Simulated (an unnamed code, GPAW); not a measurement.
# Polarisability and absorbance of two-dimensional TiO2 (model structure)

A sheet has no bulk dielectric constant, so the results for TiO2 (model structure) are given per area. The cell was made here by substitution or stacking, whether or not such a phase is known. The cell is first relaxed with the unnamed code.

Program: GPAW 26.7.0. Level of theory: DFT, revPBE, plane-wave PAW (GPAW data sets), scalar-relativistic, RPA, optical limit. Results are calculated unless marked as measured.

### 1. Starting point

The cell holds 3 atoms: 1 Ti and 2 O. Its edges and angles: a = 2.776 Å, b = 2.776 Å, c = 28.343 Å, α = 90.0°, β = 90.0°, γ = 120.0°. All S replaced by O in a single layer of TiS2. Vacuum lies along c. The height across the vacuum is the one that the program set for its solve, not the one typed.

### 2. Relaxation

Spectra hang on bond lengths, so the cell is first brought to its minimum.

This step: DFT, revPBE, plane-wave PAW, default files, scalar-relativistic, relaxation (unnamed code).

input.yaml reads:

```yaml
crystal:
  lattice:
    - [2.77577665, 0.0, 0.0]
    - [-1.38788833, 2.40389309, 0.0]
    - [0.0, 0.0, 18.80316428]
  atoms:
    - { symbol: Ti, position: [0.0, 0.0, 0.50007482] }
    - { symbol: O, position: [0.66666667, 0.33333333, 0.5603973] }
    - { symbol: O, position: [0.33333333, 0.66666667, 0.4396027] }
  periodic: [true, true, false]
kpoints:
  mp_grid: { grid: [9, 9, 1] }
scf:
  occupations: { method: fermi_dirac, width: 0.05 }
hamiltonian:
  xc: revpbe
output:
  forces: true
  stress: true
relax:
  f_tol: 0.02
  max_steps: 50
  cell: {}
```

Run with:

```console
$ dft run input.yaml --threads 1 --pin off --max-ram 4096MiB --backend cpu --events-out ev --progress --plain --runs-dir out
```

Numbers of over 12 decimals in the logs are rounded to 6 here.

Log:

```text
Warning: crystal.periodic: the lattice vector that does not repeat stood 0.000° off the slab's normal, 18.803 Å along it as the deck builds it. The run solves the slab on a vector along the normal, 28.343 Å long, with every atom where it was (on the deck's vector they left 16.53 Å outside them, and the widest stretch free of ions among them is 1.14 Å). A fractional position that the run reports is one of the run's ce [...]
crystal.periodic: the lattice vector that does not repeat stood 0.000° off the slab's normal, 18.803 Å along it as the deck builds it. The run solves the slab on a vector along the normal, 28.343 Å long, with every atom where it was (on the deck's vector they left 16.53 Å outside them, and the widest stretch free of ions among them is 1.14 Å). A fractional position that the run reports is one of the run's cell, which [...]
Engine: dft, aarch64-unknown-linux-gnu
Pseudopotentials: kind: paw
Pseudopotential: Ti, paw, valence charge 12, recommended cutoff 420 eV (normal), Ti.paw
Pseudopotential: O, paw, valence charge 6, recommended cutoff 420 eV (normal), O.paw
Functional definition: revPBE
  parameter kappa = 1.245
  parameter beta = 0.066725
  exchange = pbe_x(kappa = kappa, mu = beta*pi^2/3)
  correlation = pbe_c(beta = beta)
Crystal: 3 atoms, lattice volume = 189.121 Å³
Basis set: ecut = 420 eV, 3707 PW (Γ), exchange–correlation on 40×40×384 points (8 copies of the dense FFT grid, shifted against one another)
Bands: 16, of which v1, the nominal top of the filled ones, is band 12 counted from 1 (11 counted from 0)
Symmetry: 6 space group operations
Space group: P3m1 (ITA 156), of the structure as read, at distance tolerance 5.7e-5 Å
k-points: 12 of 81 (time reversal used)
Non-local potential: Ti, projectors of the file, l = 0: 3, l = 1: 2, l = 2: 3, l = 3: 1
Non-local potential: O, projectors of the file, l = 0: 2, l = 1: 2, l = 2: 1
PAW form: soft (Blöchl's): semilocal exchange-correlation on the pseudo side does not see the compensation charge
PAW frozen core: Ti, regenerated for the run's functional, and the local potential with it (the file was generated under x = pbe(κ = 0.804, μ = 0.219515), c = pbe(β = 0.066725))
PAW frozen core: O, regenerated for the run's functional, and the local potential with it (the file was generated under x = pbe(κ = 0.804, μ = 0.219515), c = pbe(β = 0.066725))
PAW one-centre angular grid: Ti, 590 points (default); XC on 64 Gauss nodes
PAW one-centre angular grid: O, 110 points (default); XC on 64 Gauss nodes
Initial density: superposition of atomic densities (neutral atoms: chi_scale 0, normalization atom), corrected by the library's trained network
Initial wavefunctions: pseudopotential atomic-orbital guess
Functional: x = revpbe(κ = 1.245, μ = 0.219515), c = pbe(β = 0.066725)
SCF iter   1: F=—  HF=-3643.239986 eV  |F-HF|=—  |Δ(HF+E_count)|=         —  Δρ=3.44e-3  dr2=2.26e-2  ethr=1.77e-3  ⟨swp⟩=12.6  Hψ=1756  notcnv=0
preconditioner: auto → none  [insulator: Δε(μ)=2.079 eV  Ē_g=10.220 eV  σ=0.050 eV  W_gap=1.00  n_scr=16 (ndim 8)  ℏωp=10.8 eV  f_vac=0.815  D(μ)=0.00/eV (n_scr^D=0)  ε∞_Penn≈2.1]
SCF iter   2: F=—  HF=-3643.249154 eV  |F-HF|=—  |Δ(HF+E_count)|=   9.17e-3  Δρ=5.60e-3  dr2=7.84e-2  ethr=9.41e-5  ⟨swp⟩=3.2  Hψ=566  notcnv=0
SCF iter   3: F=—  HF=-3643.236727 eV  |F-HF|=—  |Δ(HF+E_count)|=   1.24e-2  Δρ=8.32e-4  dr2=6.60e-4  ethr=9.41e-5  ⟨swp⟩=3.2  Hψ=428  notcnv=0
SCF iter   4: F=—  HF=-3643.236772 eV  |F-HF|=—  |Δ(HF+E_count)|=   4.48e-5  Δρ=2.30e-4  dr2=1.82e-4  ethr=2.75e-6  ⟨swp⟩=3.8  Hψ=426  notcnv=0
SCF iter   5: F=—  HF=-3643.236866 eV  |F-HF|=—  |Δ(HF+E_count)|=   9.42e-5  Δρ=4.26e-4  dr2=9.94e-4  ethr=7.60e-7  ⟨swp⟩=3.2  Hψ=388  notcnv=0  recentre
SCF iter   6: F=—  HF=-3643.236769 eV  |F-HF|=—  |Δ(HF+E_count)|=   9.75e-5  Δρ=5.63e-5  dr2=3.21e-6  ethr=7.60e-7  ⟨swp⟩=2.8  Hψ=301  notcnv=0
SCF iter   7: F=—  HF=-3643.236818 eV  |F-HF|=—  |Δ(HF+E_count)|=   4.96e-5  Δρ=3.14e-5  dr2=1.35e-6  ethr=1.34e-8  ⟨swp⟩=3.6  Hψ=472  notcnv=0
SCF iter   8: F=—  HF=-3643.236818 eV  |F-HF|=—  |Δ(HF+E_count)|=   4.92e-7  Δρ=1.43e-5  dr2=2.57e-7  ethr=5.64e-9  ⟨swp⟩=3.2  Hψ=382  notcnv=0
SCF iter   9: F=-3643.236818 eV  HF=-3643.236818 eV  |F-HF|=6.18e-9  |Δ(HF+E_count)|=   5.77e-8  Δρ=2.62e-6  dr2=8.95e-9  ethr=4.17e-10  ⟨swp⟩=7.5  Hψ=915  notcnv=0
SCF 1 converged in 9 iterations: F = -3643.236818 eV  dr2 = 8.95e-9
  greatest PAW one-centre occupation: 0.999 electrons in one spin orbital (limit 2), on the Ti atom at site 0 (counted from 0), in its partial waves of l = 0
relax step   1: F+E_penalty+E_count = -3643.23681784 eV  Δ(F+E_penalty+E_count) = +0.000e0 eV  max|allowed force component| = 1.617e0 eV/Å  Δτ_max = 0.0000 Å  P = +16.367 N/m  Ω = 189.121 Å³  fix = [c, alpha, beta]  reactions: c +0.000 N/m  (9 SCF iters, dr2 threshold 1.00e-7 eV, accepted)
Crystal: 3 atoms, lattice volume = 207.937 Å³
Basis set: ecut = 420 eV, 4031 PW (Γ), exchange–correlation on 40×40×384 points (8 copies of the dense FFT grid, shifted against one another)
Initial density: handed on by an earlier stage of this run
Initial wavefunctions: those handed on with the density
iter 1 solved again at ethr=3.06e-4 eV; its pass at ethr=3.10e-3 eV (dr2=7.33e-2 eV) is discarded
SCF iter   1: F=—  HF=-3643.900414 eV  |F-HF|=—  |Δ(HF+E_count)|=         —  Δρ=5.58e-3  dr2=7.38e-2  ethr=3.06e-4  ⟨swp⟩=2.9  Hψ=2053  notcnv=0
preconditioner: auto → none  [insulator: Δε(μ)=2.867 eV  Ē_g=10.133 eV  σ=0.050 eV  W_gap=1.00  n_scr=16 (ndim 8)  ℏωp=10.3 eV  f_vac=0.826  D(μ)=0.00/eV (n_scr^D=0)  ε∞_Penn≈2.0]
SCF iter   2: F=—  HF=-3643.890224 eV  |F-HF|=—  |Δ(HF+E_count)|=   1.02e-2  Δρ=5.35e-3  dr2=5.79e-2  ethr=3.06e-4  ⟨swp⟩=3.1  Hψ=392  notcnv=0
SCF iter   3: F=—  HF=-3643.883756 eV  |F-HF|=—  |Δ(HF+E_count)|=   6.47e-3  Δρ=2.96e-3  dr2=2.17e-2  ethr=2.41e-4  ⟨swp⟩=2.9  Hψ=374  notcnv=0
SCF iter   4: F=—  HF=-3643.881110 eV  |F-HF|=—  |Δ(HF+E_count)|=   2.65e-3  Δρ=1.27e-3  dr2=3.61e-3  ethr=9.03e-5  ⟨swp⟩=2.2  Hψ=304  notcnv=0
SCF iter   5: F=—  HF=-3643.880757 eV  |F-HF|=—  |Δ(HF+E_count)|=   3.54e-4  Δρ=3.44e-4  dr2=3.07e-4  ethr=1.50e-5  ⟨swp⟩=3.2  Hψ=333  notcnv=0
SCF iter   6: F=—  HF=-3643.880754 eV  |F-HF|=—  |Δ(HF+E_count)|=   2.66e-6  Δρ=1.80e-4  dr2=1.37e-4  ethr=1.28e-6  ⟨swp⟩=3.6  Hψ=375  notcnv=0
SCF iter   7: F=—  HF=-3643.880814 eV  |F-HF|=—  |Δ(HF+E_count)|=   5.98e-5  Δρ=5.68e-5  dr2=1.15e-5  ethr=5.69e-7  ⟨swp⟩=2.2  Hψ=244  notcnv=0
SCF iter   8: F=-3643.880814 eV  HF=-3643.880814 eV  |F-HF|=8.32e-8  |Δ(HF+E_count)|=   8.52e-8  Δρ=1.24e-5  dr2=1.46e-7  ethr=1.25e-9  ⟨swp⟩=6.9  Hψ=1176  notcnv=0
[...]
SCF iter   4: F=—  HF=-3643.947229 eV  |F-HF|=—  |Δ(HF+E_count)|=   7.10e-5  Δρ=2.66e-4  dr2=1.25e-4  ethr=8.45e-6  ⟨swp⟩=3.0  Hψ=434  notcnv=0
SCF iter   5: F=—  HF=-3643.947316 eV  |F-HF|=—  |Δ(HF+E_count)|=   8.64e-5  Δρ=3.02e-4  dr2=4.36e-4  ethr=5.20e-7  ⟨swp⟩=3.5  Hψ=438  notcnv=0
SCF iter   6: F=—  HF=-3643.947271 eV  |F-HF|=—  |Δ(HF+E_count)|=   4.46e-5  Δρ=1.26e-4  dr2=6.81e-5  ethr=5.20e-7  ⟨swp⟩=2.8  Hψ=316  notcnv=0
SCF iter   7: F=—  HF=-3643.947262 eV  |F-HF|=—  |Δ(HF+E_count)|=   8.94e-6  Δρ=4.09e-5  dr2=5.60e-6  ethr=2.84e-7  ⟨swp⟩=2.3  Hψ=236  notcnv=0
SCF iter   8: F=-3643.947262 eV  HF=-3643.947262 eV  |F-HF|=5.23e-8  |Δ(HF+E_count)|=   2.09e-7  Δρ=7.48e-6  dr2=6.56e-8  ethr=1.25e-9  ⟨swp⟩=6.3  Hψ=1147  notcnv=0
SCF 3 converged in 8 iterations: F = -3643.947262 eV  dr2 = 6.56e-8
relax step   3: F+E_penalty+E_count = -3643.94726202 eV  Δ(F+E_penalty+E_count) = -6.645e-2 eV  max|allowed force component| = 1.121e-1 eV/Å  Δτ_max = 0.0396 Å  P = +1.442 N/m  Ω = 216.612 Å³  energy of the carried Pulay correction = -1.862e-2 eV  fix = [c, alpha, beta]  reactions: c +0.000 N/m  (8 SCF iters, dr2 threshold 3.00e-7 eV, accepted)
[...]
relax step   4: F+E_penalty+E_count = -3643.94698694 eV  Δ(F+E_penalty+E_count) = +2.751e-4 eV  max|allowed force component| = 2.109e-1 eV/Å  Δτ_max = 0.0109 Å  P = -0.470 N/m  Ω = 218.627 Å³  energy of the carried Pulay correction = -1.988e-2 eV  fix = [c, alpha, beta]  reactions: c -0.000 N/m  (8 SCF iters, dr2 threshold 3.00e-7 eV, accepted)
[...]
relax step   5: F+E_penalty+E_count = -3643.94924440 eV  Δ(F+E_penalty+E_count) = -2.257e-3 eV  max|allowed force component| = 5.558e-3 eV/Å  Δτ_max = 0.0108 Å  P = +0.003 N/m  Ω = 218.688 Å³  energy of the carried Pulay correction = -1.992e-2 eV  fix = [c, alpha, beta]  reactions: c +0.000 N/m  (7 SCF iters, dr2 threshold 3.00e-7 eV, accepted)
[...]
relax step   6: F+E_penalty+E_count = -3644.00529841 eV  Δ(F+E_penalty+E_count) = -5.605e-2 eV  max|allowed force component| = 6.277e-3 eV/Å  Δτ_max = 0.0000 Å  P = +1.364 N/m  Ω = 218.688 Å³  fix = [c, alpha, beta]  reactions: c +0.000 N/m  stress off target by 1.36e0 N/m on what of the cell is left free  SCF on the basis re-selected at this cell (its energy is not comparable with the rows above)  (10 SCF iters)
[...]
relax step   7: F+E_penalty+E_count = -3644.00794924 eV  Δ(F+E_penalty+E_count) = -2.651e-3 eV  max|allowed force component| = 1.341e-3 eV/Å  Δτ_max = 0.0082 Å  P = +0.082 N/m  Ω = 221.502 Å³  energy of the carried Pulay correction = -1.830e-3 eV  fix = [c, alpha, beta]  reactions: c +0.000 N/m  (8 SCF iters, dr2 threshold 3.00e-7 eV, accepted)
[...]
relax step   8: F+E_penalty+E_count = -3644.00784569 eV  Δ(F+E_penalty+E_count) = +1.035e-4 eV  max|allowed force component| = 1.962e-4 eV/Å  Δτ_max = 0.0004 Å  P = +0.001 N/m  Ω = 221.674 Å³  energy of the carried Pulay correction = -1.949e-3 eV  fix = [c, alpha, beta]  reactions: c +0.000 N/m  (6 SCF iters, dr2 threshold 1.12e-8 eV, accepted)
Basis set: ecut = 420 eV, 4199 PW (Γ), exchange–correlation on 48×48×384 points (8 copies of the dense FFT grid, shifted against one another)
iter 1 solved again at ethr=2.58e-7 eV; its pass at ethr=3.10e-3 eV (dr2=6.18e-5 eV) is discarded
SCF iter   1: F=—  HF=-3644.008832 eV  |F-HF|=—  |Δ(HF+E_count)|=         —  Δρ=7.07e-5  dr2=1.03e-6  ethr=2.58e-7  ⟨swp⟩=5.6  Hψ=2314  notcnv=0
preconditioner: auto → none  [insulator: Δε(μ)=2.723 eV  Ē_g=9.855 eV  σ=0.050 eV  W_gap=1.00  n_scr=16 (ndim 8)  ℏωp=10.0 eV  f_vac=0.823  D(μ)=0.00/eV (n_scr^D=0)  ε∞_Penn≈2.0]
SCF iter   2: F=—  HF=-3644.009503 eV  |F-HF|=—  |Δ(HF+E_count)|=   6.71e-4  Δρ=3.85e-5  dr2=1.27e-6  ethr=4.28e-9  ⟨swp⟩=3.5  Hψ=451  notcnv=0
SCF iter   3: F=—  HF=-3644.009697 eV  |F-HF|=—  |Δ(HF+E_count)|=   1.94e-4  Δρ=3.01e-5  dr2=1.17e-6  ethr=4.28e-9  ⟨swp⟩=2.8  Hψ=343  notcnv=0
SCF iter   4: F=—  HF=-3644.009874 eV  |F-HF|=—  |Δ(HF+E_count)|=   1.77e-4  Δρ=5.32e-6  dr2=4.20e-8  ethr=4.28e-9  ⟨swp⟩=2.8  Hψ=306  notcnv=0
SCF iter   5: F=—  HF=-3644.009890 eV  |F-HF|=—  |Δ(HF+E_count)|=   1.62e-5  Δρ=4.66e-6  dr2=7.50e-8  ethr=1.75e-10  ⟨swp⟩=3.4  Hψ=427  notcnv=0
SCF iter   6: F=—  HF=-3644.009897 eV  |F-HF|=—  |Δ(HF+E_count)|=   6.70e-6  Δρ=1.03e-6  dr2=9.33e-10  ethr=1.75e-10  ⟨swp⟩=2.8  Hψ=290  notcnv=0
SCF iter   7: F=—  HF=-3644.009897 eV  |F-HF|=—  |Δ(HF+E_count)|=   3.40e-7  Δρ=3.62e-7  dr2=2.81e-10  ethr=3.89e-12  ⟨swp⟩=3.2  Hψ=412  notcnv=0
SCF iter   8: F=—  HF=-3644.009898 eV  |F-HF|=—  |Δ(HF+E_count)|=   9.91e-8  Δρ=1.94e-7  dr2=6.39e-11  ethr=1.17e-12  ⟨swp⟩=2.8  Hψ=288  notcnv=0
SCF iter   9: F=-3644.009898 eV  HF=-3644.009898 eV  |F-HF|=1.38e-10  |Δ(HF+E_count)|=   1.60e-8  Δρ=6.98e-8  dr2=7.23e-12  ethr=1.00e-12  ⟨swp⟩=9.1  Hψ=1132  notcnv=0
SCF 9 converged in 9 iterations: F = -3644.009898 eV  dr2 = 7.23e-12
relax step   9: F+E_penalty+E_count = -3644.00989758 eV  Δ(F+E_penalty+E_count) = -2.052e-3 eV  max|allowed force component| = 2.194e-4 eV/Å  Δτ_max = 0.0000 Å  P = +0.017 N/m  Ω = 221.674 Å³  fix = [c, alpha, beta]  reactions: c +0.000 N/m  stress off target by 1.66e-2 N/m on what of the cell is left free  SCF on the basis re-selected at this cell (its energy is not comparable with the rows above)  (9 SCF iters)
basis re-selected at this cell: Δ(F+E_penalty+E_count) = -2.052e-3 eV, ΔP = +0.015 N/m vs the last step (what re-selecting the basis moved, of the pressure what is left beyond the Pulay correction that the steps carried, after the strain that the cell walked since its last selection, with what the two solves' SCF thresholds leave and, on support functions, any second-order correction that the steps lacked; it is no measure of the basis error at this ecutwfc). The dense FFT grid was sized anew with the basis: this SCF ran on 24×24×192 points, the steps before it on 20×20×192, so part of this shift can come from that change (see relax.cell in the input reference). [rest of the remark cut]
SCF converged after 9 iterations
Free energy (F): -3644.009898 eV
Harris-Foulkes:  -3644.009898 eV  (|F-HF|=1.38e-10)
Internal energy: -3644.009898 eV  (E = F + TS)
E sigma→0 (E₀):  -3644.009898 eV
Fermi energy:    -6.785689 eV
--- Per-component energies (eV) ---
  E_band       = -595.588334
  E_kinetic    = 621.921539
  E_local      = -42395.404166  (includes V_loc(G=0)·N_el)
  E_nonlocal   = 96.212239
  E_hartree    = 20814.833040
  E_xc         = -246.798786
  E_vxc        = -311.797616  (∫ρ·V_xc dr)
  E_paw        = -1365.500724  (= ΣΔE_a)
  E_vpaw       = -236.191622  (= ΣTr[D̂ρ^β])
  E_aug_tail   = 0.005092  (compensation charges beyond the density's cutoff)
  E_ewald      = 18830.790611
  E_core_change = -0.068742  (= ΣΔE_core)
  E_smearing   = -0.000000  (= −TS)
  E_closure    = 0.000000  (closes the sum)
  Σ components = -3644.009898   (vs F -3644.009898, Δ=0.00e0)
--- Forces (eV/Å), atoms counted from 1 ---
  atom   1  Ti     0.00000000     0.00000000     0.00021934
  atom   2  O      0.00000000    -0.00000000    -0.00012186
  atom   3  O     -0.00000000     0.00000000    -0.00009754
  max |Σ_I F_I| component: 6.02e-8 eV/Å
--- 2D stress c σ (N/m, compression-positive) ---
        0.016647       0.000000       0.000000
        0.000000       0.016647       0.000000
        0.000000       0.000000       0.000000
  P = ½ c Tr σ = 0.0166 N/m
--- Relaxed structure (7 steps of the walk, 7 accepted, 2 SCFs on fresh bases) ---
  F+E_penalty+E_count = -3644.00989758 eV   max|allowed force component| = 2.194e-4 eV/Å   (the final SCF, on the basis selected at the relaxed cell)
  cell:  # Å, volume = 221.6741 Å³
    - [3.005191, 3.1253371654399058e-9, 0]
    - [-1.502595, 2.602571, 0]
    - [0, 0, 28.342641]
  atoms:
    - { symbol: Ti, position: [0, 0, 0.331728] }
    - { symbol: O, position: [0.666667, 0.333333, 0.365915] }
    - { symbol: O, position: [0.333333, 0.666667, 0.297542] }
```

It took 30 s on 1 thread of Arm Neoverse V2, shared host; peak memory 0.39 GiB.

With the open boundary the program solves in a cell lengthened to 28.3 Å along the normal; volumes below are of that cell.

The steps of the relaxation:

```
step  energy less that of the first step (eV)  largest force component (eV/Å)  volume (Å³)
   1                                   0.0000                          1.6165       189.12
   2                                  -0.6440                          0.2041       207.94
   3                                  -0.7104                          0.1121       216.61
   4                                  -0.7102                          0.2109       218.63
   5                                  -0.7124                          0.0056       218.69
  6*                                  -0.7685                          0.0063       218.69
   7                                  -0.7711                          0.0013       221.50
   8                                  -0.7710                          0.0002       221.67
  9*                                  -0.7731                          0.0002       221.67
```

Relaxation steps marked * repeat the geometry before them on a plane-wave basis chosen anew for their cell, so energy and pressure can jump there.

The run keeps the 6 symmetry operations that it works with, so distortions that break them were not tested.

```
cell as run  before  after  change
      a (Å)   2.776  3.005  +8.3 %
      b (Å)   2.776  3.005  +8.3 %
```

The atoms that moved most (Å, along periodic axes as changes of fractional coordinates times the final cell, across vacuum about the mean position):

```
atom     dx     dy      dz  length
  O3  0.000  0.000   0.167   0.167
  O2  0.000  0.000  -0.166   0.166
```

The relaxed structure:

```
Ti O
1.0
     3.00519    0.00000    0.00000
    -1.50260    2.60257    0.00000
     0.00000    0.00000   28.34264
Ti O
1 2
Direct
  0.00000 0.00000 0.33173
  0.66667 0.33333 0.36591
  0.33333 0.66667 0.29754
```

The relaxation ends with a largest force component of 2.2e-4 eV/Å.

(Continued in part 2 of 2.)

[Machine, clock and banner lines and Python warnings are left out of the logs.]

[Logs are printed without paths, hosts, clocks, repeated set-up lines and the standing remarks that a program may print on its own settings, such as how far it seeks lower states.]

[Hosts, paths, dates, database ids (printed as entryN), source tags and the programs' standing remarks are cut or masked in the printed files.]
